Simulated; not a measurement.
**TiCo: valence-band photoemission**

What would valence photoemission of TiCo look like, and what sets its shape?

Calculated with an electronic-structure code; DFT, PBEsol, plane-wave PAW, default files, scalar-relativistic, in the first sound run; inputs show where later runs differ.

Report form: the programs' logs are mostly left out.

### 1. The starting structure

It takes space group Pm-3m (No. 221, cubic). Conventional cell: a = 2.986 Å, b = 2.986 Å, c = 2.986 Å, α = 90.00°, β = 90.00°, γ = 90.00°. Nearest to Co lie 8 Ti at 2.59 Å. Nearest to Ti lie 8 Co at 2.59 Å. Farther neighbours are not listed.

### 2. Self-consistent run, DOS and bands

First the ground state, then the DOS by atom and shell, which the cross sections turn into spectra. The DOS is taken on a denser mesh than the density.

Contents of input.yaml:

```yaml
crystal:
  lattice:
    - [2.98611099, 0.0, 0.0]
    - [0.0, 2.98611099, 0.0]
    - [0.0, 0.0, 2.98611099]
  atoms:
    - { symbol: Co, position: [0.5, 0.5, 0.5], spin: 2.0 }
    - { symbol: Ti, position: [0.0, 0.0, 0.0], spin: 1.0 }
magnetization:
  spin_polarized: true
kpoints:
  mp_grid: { grid: [14, 14, 14] }
  band_path:
    path:
      - [[0.0, 0.0, 0.0], [0.0, 0.5, 0.0], [0.5, 0.5, 0.0], [0.0, 0.0, 0.0], [0.5, 0.5, 0.5], [0.0, 0.5, 0.0]]
      - [[0.5, 0.5, 0.5], [0.5, 0.5, 0.0]]
    npoints: 15
scf:
  occupations: { method: fermi_dirac, width: 0.05 }
  n_extra_bands: 8
hamiltonian:
  xc: pbesol
  pseudopotentials: { kind: paw }
output:
  forces: true
  stress: true
  dos:
    projected: true
    de: 0.05
    e_range: [-36, 12]
    nscf_kmesh: { grid: [22, 22, 22] }
  fatbands: true
```

Run with:

```console
$ dft run input.yaml --threads 2 --pin off --max-ram 4096MiB --backend cpu --events-out ev --progress --plain --runs-dir out
```

Wall time 19 s (2 threads of AMD EPYC 7R43, shared host); peak memory 0.49 GiB; 33 s of CPU time.

This step gave:

- free energy: -7567.6896 eV
- energy at zero smearing: -7567.6804 eV
- smearing term TS: 0.01839 eV
- Fermi energy: 16.49 eV
- magnetization: 0.8048 μB
- absolute magnetization: 0.9730 μB
- site moments: 0.8777, -0.02169 μB
- symmetry operations: 48
- pressure: -7.676 GPa
- zero of energy: Fermi level
- share of occupied states in no projected shell: 0.019 of the occupied states in the window
- DOS at the Fermi level: 1.996 states/eV/cell

The electronic bands at the labelled points (eV, zero at the Fermi level; # counts the bands kept):

| point | up #7 | up #8 | up #9 | up #10 | down #5 | down #6 | down #7 | down #8 |
| --- | --- | --- | --- | --- | --- | --- | --- | --- |
| Γ | 0.52 | 0.52 | 2.71 | 2.71 | -1.28 | -1.28 | 1.01 | 1.01 |
| 0.47 of the way | 0.07 | 0.57 | 1.64 | 1.64 | -1.34 | -1.10 | 0.43 | 1.13 |
| X | -0.72 | -0.54 | 0.67 | 0.67 | -1.36 | -0.83 | -0.80 | 0.51 |
| 0.53 of the way | -0.86 | 0.50 | 1.12 | 1.79 | -1.62 | -1.11 | 0.15 | 0.61 |
| M | 0.57 | 0.57 | 1.12 | 2.50 | -0.08 | 0.23 | 0.57 | 0.57 |
| 0.47 of the way | 0.21 | 0.62 | 0.68 | 1.49 | -1.53 | -1.27 | 0.63 | 0.74 |
| Γ | 0.52 | 0.52 | 2.71 | 2.71 | -1.28 | -1.28 | 1.01 | 1.01 |
| 0.47 of the way | 0.51 | 0.51 | 1.56 | 1.56 | -1.91 | -1.87 | 0.96 | 0.96 |
| R | -1.36 | -1.36 | 3.22 | 3.22 | -2.11 | -2.11 | -0.05 | -0.05 |
| 0.47 of the way | -0.94 | -0.03 | 1.40 | 2.44 | -1.92 | -1.45 | 0.15 | 0.54 |
| X | -0.72 | -0.54 | 0.67 | 0.67 | -1.36 | -0.83 | -0.80 | 0.51 |
| jump to R | -1.36 | -1.36 | 3.22 | 3.22 | -2.11 | -2.11 | -0.05 | -0.05 |
| 0.53 of the way | -0.99 | -0.77 | 1.80 | 3.17 | -0.91 | -0.91 | -0.07 | 0.22 |
| M | 0.57 | 0.57 | 1.12 | 2.50 | -0.08 | 0.23 | 0.57 | 0.57 |

Of the projections kept (Co s, Co d, Ti s, Ti d, not projected), the largest for each band there; the rest of the weight can lie on other orbitals:

| point | up #7 | up #8 | up #9 | up #10 | down #5 | down #6 | down #7 | down #8 |
| --- | --- | --- | --- | --- | --- | --- | --- | --- |
| Γ | Ti d 0.70 | Ti d 0.70 | Ti d 0.90 | Ti d 0.90 | Co d 0.87 | Co d 0.87 | Ti d 0.57 | Ti d 0.57 |
| X | Ti d 0.99 | Co d 0.64 | Ti d 0.98 | Ti d 0.98 | Co d 0.99 | Co d 1.00 | Ti d 0.99 | Co d 0.74 |
| M | not projected 1.00 | not projected 1.00 | Ti d 0.72 | Ti d 0.79 | Co d 1.00 | Co d 0.72 | not projected 1.00 | not projected 1.00 |
| Γ | Ti d 0.70 | Ti d 0.70 | Ti d 0.90 | Ti d 0.90 | Co d 0.87 | Co d 0.87 | Ti d 0.57 | Ti d 0.57 |
| R | Co d 1.00 | Co d 1.00 | Ti d 1.00 | Ti d 1.00 | Ti d 0.94 | Ti d 0.94 | Co d 1.00 | Co d 1.00 |
| X | Ti d 0.99 | Co d 0.64 | Ti d 0.98 | Ti d 0.98 | Co d 0.99 | Co d 1.00 | Ti d 0.99 | Co d 0.74 |

The DOS has structure finer than the step of the table below, so its rows give means over 2 eV, whole bins alone (the curve runs from -34.9 to 9.32 eV). Peaks (eV: height): total -33.3: 19.0, -33.1: 19.9, -2.2: 6.67, 2.4: 5.39; Co 3d -2.7: 3.25, -2.2: 5.03, -1.7: 3.68, 0.2: 1.74; Ti 3d -2.2: 1.36, 0.5: 2.70, 1.0: 2.61, 2.4: 4.55; Ti 4s -4.5: 0.189, -3.6: 0.417, 3.9: 0.423, 8.5: 0.324; Co 4s -33.4: 0.117, -4.3: 0.417, 1.0: 0.117, 8.5: 0.605.

* holds the states left over by the projection beside any projected weight of its own, shared among the starred shells. The DOS by E, zero at the Fermi level; means over each step; 7 of 8 lines; values in states/eV/cell:

| E (eV) | total | Co 3d | Ti 3d | Ti 4s | Co 4s | Ti 4p* | Co 4p* |
| --- | --- | --- | --- | --- | --- | --- | --- |
| -32 | 0.127 | 1.7e-4 | 9.6e-5 | 9.5e-5 | 4.1e-5 | 0 | 6.0e-6 |
| -30 | 0 | 0 | 0 | 0 | 0 | 0 | 0 |
| -28 | 0 | 0 | 0 | 0 | 0 | 0 | 0 |
| -26 | 0 | 0 | 0 | 0 | 0 | 0 | 0 |
| -24 | 0 | 0 | 0 | 0 | 0 | 0 | 0 |
| -22 | 0 | 0 | 0 | 0 | 0 | 0 | 0 |
| -20 | 0 | 0 | 0 | 0 | 0 | 0 | 0 |
| -18 | 0 | 0 | 0 | 0 | 0 | 0 | 0 |
| -16 | 0 | 0 | 0 | 0 | 0 | 0 | 0 |
| -14 | 0 | 0 | 0 | 0 | 0 | 0 | 0 |
| -12 | 0 | 0 | 0 | 0 | 0 | 0 | 0 |
| -10 | 0 | 0 | 0 | 0 | 0 | 0 | 0 |
| -8 | 0.0303 | 2.8e-5 | 5.7e-5 | 0.0200 | 0.00994 | 2.1e-4 | 7.0e-5 |
| -6 | 0.254 | 0.00791 | 0.0112 | 0.133 | 0.0957 | 0.00476 | 0.00144 |
| -4 | 1.67 | 0.774 | 0.445 | 0.199 | 0.225 | 0.0192 | 0.0125 |
| -2 | 3.93 | 2.91 | 0.750 | 0.0783 | 0.0642 | 0.0661 | 0.0601 |
| 0 | 2.33 | 0.853 | 1.24 | 0.0467 | 0.0630 | 0.0648 | 0.0646 |
| 2 | 2.50 | 0.351 | 2.01 | 0.0368 | 0.0472 | 0.0283 | 0.0282 |
| 4 | 0.742 | 0.0366 | 0.336 | 0.145 | 0.0553 | 0.0844 | 0.0844 |
| 6 | 0.451 | 0.0138 | 0.0704 | 0.0579 | 0.0515 | 0.129 | 0.129 |
| 8 | 0.632 | 0.00826 | 0.0526 | 0.0979 | 0.210 | 0.132 | 0.131 |

Simulated valence spectra by photon energy, shown to 13 eV, since a deeper line would dwarf them at some energies; the 100 % can be that line's tail at the edge; this run's widths, added to any smearing of the DOS itself: Gaussian 0.15 eV, Lorentzian 0.1 eV. The intensity by binding energy, zero at the Fermi level; values in % of the maximum within 13 eV:

```
binding energy (eV)  21.2 eV  150 eV  1486.7 eV  8047.8 eV
               -1.0    0.574   0.399      0.415      0.489
               -0.5     1.26   0.754      0.758      0.905
                0.0     23.0    9.36       8.40       10.3
                0.5     27.9    13.9       14.1       24.2
                1.0     25.0    23.7       25.1       26.0
                1.5     65.5    63.1       65.2       53.4
                2.0     90.9    93.5       94.5       56.4
                2.5     59.9    59.8       59.8       31.7
                3.0     56.5    45.4       46.7       48.8
                3.5     55.5    38.8       43.3       79.4
                4.0     26.6    14.1       20.0       79.8
                4.5     15.7    7.63       15.5       89.1
                5.0     4.51    2.08       7.69       56.5
                5.5     2.46    1.08       5.60       44.2
                6.0     1.53   0.650       4.31       35.1
                6.5     1.02   0.428       3.29       27.1
                7.0    0.681   0.293       2.35       19.3
                7.5    0.391   0.189       1.24       9.80
                8.0    0.145   0.106      0.207      0.939
                8.5    0.113  0.0865      0.141      0.482
                9.0   0.0931  0.0730      0.114      0.335
                9.5   0.0787  0.0627     0.0964      0.257
               10.0   0.0677  0.0547     0.0844      0.209
               10.5   0.0590  0.0482     0.0755      0.176
               11.0   0.0519  0.0429     0.0688      0.152
               11.5        -  0.0385     0.0635      0.134
               12.0        -  0.0348     0.0594      0.121
               12.5        -  0.0317     0.0562      0.110
```

Maxima picked by a test of local sharpness, so broad peaks and shoulders can be missing; peaks within 0.45 eV of a curve's cut are left out. Valence peaks, by row:

```
photon energy (eV)  binding energy (eV)  height (% of the maximum within 13 eV)  main shell  its share (%)
              21.2                  3.5                                    56.5       Ti 3d          69.73
              21.2                 3.05                                   57.63       Ti 3d          66.49
              21.2                  2.7                                   64.64       Ti 3d          58.74
              21.2                 2.15                                     100       Ti 3d          56.56
              21.2                 0.15                                   36.03       Ti 3d          87.65
               150                 33.2                                   133.4       Ti 3p          99.43
               150                  3.5                                   39.56       Co 3d          81.25
               150                 2.65                                   62.18       Co 3d          89.26
               150                 2.15                                     100       Co 3d          89.86
              1487                 33.2                                    1201       Ti 3p          99.83
              1487                  3.5                                   44.11       Co 3d          75.63
              1487                 3.05                                    47.1       Co 3d          84.81
              1487                 2.65                                      62       Co 3d          92.91
              1487                 2.15                                     100       Co 3d          93.27
              8048                 33.2                                    1685       Ti 3p          99.18
              8048                  4.3                                     100       Co 4s          78.76
              8048                 3.55                                    81.8       Ti 4s          48.56
              8048                 2.05                                   56.89       Co 3d          51.81
              8048                  1.6                                   55.71       Co 3d          37.42
              8048                 0.65                                   27.05       Co 4s          60.42
```

Shapes are the site's partial DOS without matrix elements, which overweights lines from ligand s bands. Table of intensity by emission energy less the core level's binding energy, zero at the Fermi level; read off at these points; values in % of the unpolarised maximum:

| emission energy less the core level's binding energy (eV) | Co L-alpha | Ti L-alpha |
| --- | --- | --- |
| -34 | 0.0604 | 0.0897 |
| -33 | 0.262 | 0.899 |
| -32 | 0.0355 | 0.0388 |
| -31 | 0.0250 | 0.0208 |
| -30 | 0.0240 | 0.0180 |
| -29 | 0.0247 | 0.0178 |
| -28 | 0.0262 | 0.0184 |
| -27 | 0.0280 | 0.0194 |
| -26 | 0.0303 | 0.0208 |
| -25 | 0.0329 | 0.0225 |
| -24 | 0.0359 | 0.0245 |
| -23 | 0.0393 | 0.0268 |
| -22 | 0.0434 | 0.0295 |
| -21 | 0.0481 | 0.0328 |
| -20 | 0.0537 | 0.0366 |
| -19 | 0.0604 | 0.0411 |
| -18 | 0.0683 | 0.0466 |
| -17 | 0.0780 | 0.0532 |
| -16 | 0.0899 | 0.0614 |
| -15 | 0.105 | 0.0718 |
| -14 | 0.124 | 0.0850 |
| -13 | 0.148 | 0.102 |
| -12 | 0.181 | 0.126 |
| -11 | 0.226 | 0.158 |
| -10 | 0.291 | 0.206 |
| -9 | 0.390 | 0.281 |
| -8 | 0.552 | 0.411 |
| -7 | 0.862 | 0.746 |
| -6 | 1.64 | 2.07 |
| -5 | 4.71 | 8.79 |
| -4 | 21.5 | 47.1 |
| -3 | 59.6 | 78.2 |
| -2 | 99.0 | 98.3 |
| -1 | 37.3 | 40.4 |
| 0 | 10.2 | 36.7 |
| 1 | 2.18 | 2.08 |

Sums over each group's atoms; left-over states aren't shared out by site. Site centres, by row:

```csv
group,element,shell,occupied states,centre of occupied part (eV),centre up to the window's top (eV)
Co1,Co,4s,0.873,-4.899,0.6782
Co1,Co,3d,7.906,-2.291,-1.57
Ti2,Ti,4s,0.9233,-4.398,0.2321
Ti2,Ti,3p,5.943,-33.2,-33.2
Ti2,Ti,3d,2.91,-2.398,0.6723
```

Recipe: projected DOS times atomic cross section and asymmetry factor (linear light, 0° from the polarisation), occupied states only, Fermi edge at 77 K, a Lorentzian width of 0.1 eV growing by 0 eV per eV of binding energy, and a resolution of 0.15 eV. Curves are cut 10 eV under the photon energy, above any shell that the free atom's threshold puts out of reach, or at the lower edge of the window: 11.2 eV at 21.2 eV, 34.9 eV at 150 eV, 34.9 eV at 1486.7 eV and 34.9 eV at 8047.8 eV. A star in tables and legends marks shells that hold the states left over by the projection (1.9 % of the filled ones), a stand-in for orbitals that the files don't project on. Matrix elements of the solid and inelastic losses aren't modelled, nor non-dipole terms, which matter above 3 keV.

How the area divides among the shells (%):

```csv
shell,21.2 eV,150 eV,1486.7 eV,8047.8 eV
Co 4s,0.8,0.4,2.5,16.5
Co 3d,32.9,64.3,21.8,4.8
Ti 4s,1.7,0.3,1.8,9.6
Ti 3p,0.0,24.5,72.5,68.6
Ti 3d,64.0,10.4,1.3,0.2
```

Cross sections used, in Mb an electron:

```csv
shell,21.2 eV,150 eV,1486.7 eV,8047.8 eV
Co 4s,0.043,0.015,3.4e-4,8.6e-6
Co 3d,0.70,0.42,5.2e-4,6.0e-7
Ti 4s,0.081,0.013,2.3e-4,4.7e-6
Ti 3p,-,0.18,0.0018,9.6e-6
Ti 3d,2.5,0.16,9.2e-5,7.8e-8
```

At this lattice the functional leaves a pressure of -7.7 GPa, which narrows the bands against the functional's own equilibrium. At the Fermi level the DOS is 2.00 states/eV a cell, and on the broadened curves Ti 3d holds 49 % of the total there.

### 3. With LDA

This step: DFT, LDA, plane-wave PAW, default files, scalar-relativistic.

The run is repeated with LDA on the same cell, to see how much the levels hang on the functional.

input.yaml: that of step 2 with these lines changed.

```diff
@@ -21,3 +21,3 @@
 hamiltonian:
-  xc: pbesol
+  xc: lda
   pseudopotentials: { kind: paw }
```

Wall time 20 s (2 threads); peak memory 0.49 GiB; 36 s of CPU time.

This step gave:

| Property | Result |
| --- | --- |
| free energy | -7513.8665 eV |
| energy at zero smearing | -7513.8563 eV |
| smearing term TS | 0.02042 eV |
| Fermi energy | 16.25 eV |
| magnetization | 0.4048 μB |
| absolute magnetization | 0.4769 μB |
| site moments | 0.4354, -0.01162 μB |
| pressure | -14.82 GPa |
| share of occupied states in no projected shell | 0.0175 of the occupied states in the window |
| DOS at the Fermi level | 2.907 states/eV/cell |

The electronic bands at the labelled points (eV, zero at the Fermi level; # counts the bands kept):

```
          point  up #6  up #7  up #8  up #9  down #5  down #6  down #7  down #8
              Γ  -1.60   0.65   0.65   2.70    -1.31    -1.31     0.87     0.87
0.47 of the way  -1.43   0.15   0.74   1.63    -1.36    -1.13     0.32     0.98
              X  -1.19  -0.78  -0.15   0.63    -1.37    -0.86    -0.81     0.30
0.53 of the way  -1.15  -0.49   0.51   1.23    -1.76    -1.06    -0.07     0.58
              M  -0.39   0.68   0.68   1.17    -0.35     0.02     0.70     0.70
0.47 of the way  -1.59   0.33   0.67   0.76    -1.58    -1.29     0.52     0.70
              Γ  -1.60   0.65   0.65   2.70    -1.31    -1.31     0.87     0.87
0.47 of the way  -2.12   0.64   0.64   1.57    -1.93    -1.88     0.84     0.84
              R  -2.10  -0.88  -0.88   3.12    -2.08    -2.08    -0.32    -0.32
0.47 of the way  -1.44  -0.55   0.14   1.38    -1.93    -1.41    -0.08     0.39
              X  -1.19  -0.78  -0.15   0.63    -1.37    -0.86    -0.81     0.30
      jump to R  -2.10  -0.88  -0.88   3.12    -2.08    -2.08    -0.32    -0.32
0.53 of the way  -0.91  -0.89  -0.43   1.80    -0.86    -0.86    -0.34     0.00
              M  -0.39   0.68   0.68   1.17    -0.35     0.02     0.70     0.70
```

Of the projections kept (Co s, Co d, Ti s, Ti d, not projected), the largest for each band there; the rest of the weight can lie on other orbitals:

```
point      up #6               up #7               up #8      up #9    down #5    down #6             down #7             down #8
    Γ  Co d 0.89           Ti d 0.65           Ti d 0.65  Ti d 0.89  Co d 0.87  Co d 0.87           Ti d 0.60           Ti d 0.60
    X  Co d 1.00           Ti d 1.00           Co d 0.68  Ti d 0.98  Co d 0.99  Co d 1.00           Ti d 1.00           Co d 0.72
    M  Co d 0.65  not projected 1.00  not projected 1.00  Ti d 0.71  Co d 1.00  Co d 0.70  not projected 1.00  not projected 1.00
    Γ  Co d 0.89           Ti d 0.65           Ti d 0.65  Ti d 0.89  Co d 0.87  Co d 0.87           Ti d 0.60           Ti d 0.60
    R  Ti d 0.94           Co d 1.00           Co d 1.00  Ti d 1.00  Ti d 0.94  Ti d 0.94           Co d 1.00           Co d 1.00
    X  Co d 1.00           Ti d 1.00           Co d 0.68  Ti d 0.98  Co d 0.99  Co d 1.00           Ti d 1.00           Co d 0.72
```

Side by side:

| quantity | this run | base run | difference |
| --- | --- | --- | --- |
| DOS at the Fermi level (states/eV/cell) | 2.9073 | 1.9959 | 0.911 |

Of the bands kept, 5 cross the Fermi level on this path, both spins counted.

### 4. Antiparallel moments

This step: DFT, PBEsol, plane-wave PAW, default files, scalar-relativistic.

The spectrum can hang on the magnetic order, so an antiparallel start is tried.

input.yaml: that of step 3 with these lines changed.

```diff
@@ -7,3 +7,3 @@
     - { symbol: Co, position: [0.5, 0.5, 0.5], spin: 2.0 }
-    - { symbol: Ti, position: [0.0, 0.0, 0.0], spin: 1.0 }
+    - { symbol: Ti, position: [0.0, 0.0, 0.0], spin: -1.0 }
 magnetization:
@@ -21,3 +21,3 @@
 hamiltonian:
-  xc: lda
+  xc: pbesol
   pseudopotentials: { kind: paw }
```

Run time: 20 s. Hardware: 2 threads; peak memory 0.49 GiB.

Numbers from this step:

- free energy: -7567.6896 eV
- energy at zero smearing: -7567.6804 eV
- smearing term TS: 0.01839 eV
- Fermi energy: 16.49 eV
- magnetization: 0.8047 μB
- absolute magnetization: 0.9730 μB
- site moments: 0.8777, -0.02169 μB
- pressure: -7.675 GPa
- share of occupied states in no projected shell: 0.019 of the occupied states in the window
- DOS at the Fermi level: 1.996 states/eV/cell

Electronic bands along the path, in eV, zero at the Fermi level; # counts the bands kept:

(Unchanged from step 2.)

Of the projections kept (Co s, Co d, Ti s, Ti d, not projected), the largest for each band there; the rest of the weight can lie on other orbitals:

(Unchanged from step 2.)

Maxima picked by a test of local sharpness, so broad peaks and shoulders can be missing; peaks within 0.45 eV of a curve's cut are left out. Valence peaks, by row:

```csv
photon energy (eV),binding energy (eV),height (% of the maximum within 13 eV),main shell,its share (%)
21.2,2.15,100,Ti 3d,56.26
21.2,0.2,38.74,Ti 3d,84.97
60,2.1,100,Co 3d,76.29
60,0.25,23.17,Ti 3d,58.61
250,33.2,41.91,Ti 3p,99.66
250,2.1,100,Co 3d,92.64
1487,33.2,217.7,Ti 3p,99.82
1487,2.1,100,Co 3d,92.45
5950,33.2,446.4,Ti 3p,99.39
5950,4.25,100,Co 4s,71.52
5950,3.55,92.69,Co 4s,39.53
5950,2.05,88.48,Co 3d,62.73
```

Spectra as before, but with a recipe of its own (widths, and in some runs the light), which changes peak heights and what is resolved: Gaussian 0.1 eV, Lorentzian 0.2 eV plus 0.05 times the binding energy, linear light, analyser at 10°, Fermi edge at 300 K; some photon energies differ too.

Side by side:

```csv
quantity,this run,base run,difference
DOS at the Fermi level (states/eV/cell),1.996,1.9959,1.0e-4
```

No antiparallel state was reached: this cell holds a single atom with a sizeable moment, so it can't carry such an order.

(Continued in part 2 of 2.)

[Logs are printed without paths, hosts, clocks, repeated set-up lines and the standing remarks that a program may print on its own settings, such as how far it seeks lower states.]

[Hosts, paths, dates, database ids (printed as entryN), source tags and the programs' standing remarks are cut or masked in the printed files.]

[Maps of the electrostatic potential energy from the program leave out the sawtooth potential of an applied field or a dipole correction, so their vacuum need not be flat; work functions include it.]

[Peak lists hold at most the 14 tallest peaks of each spectrum; further lines can be left out.]
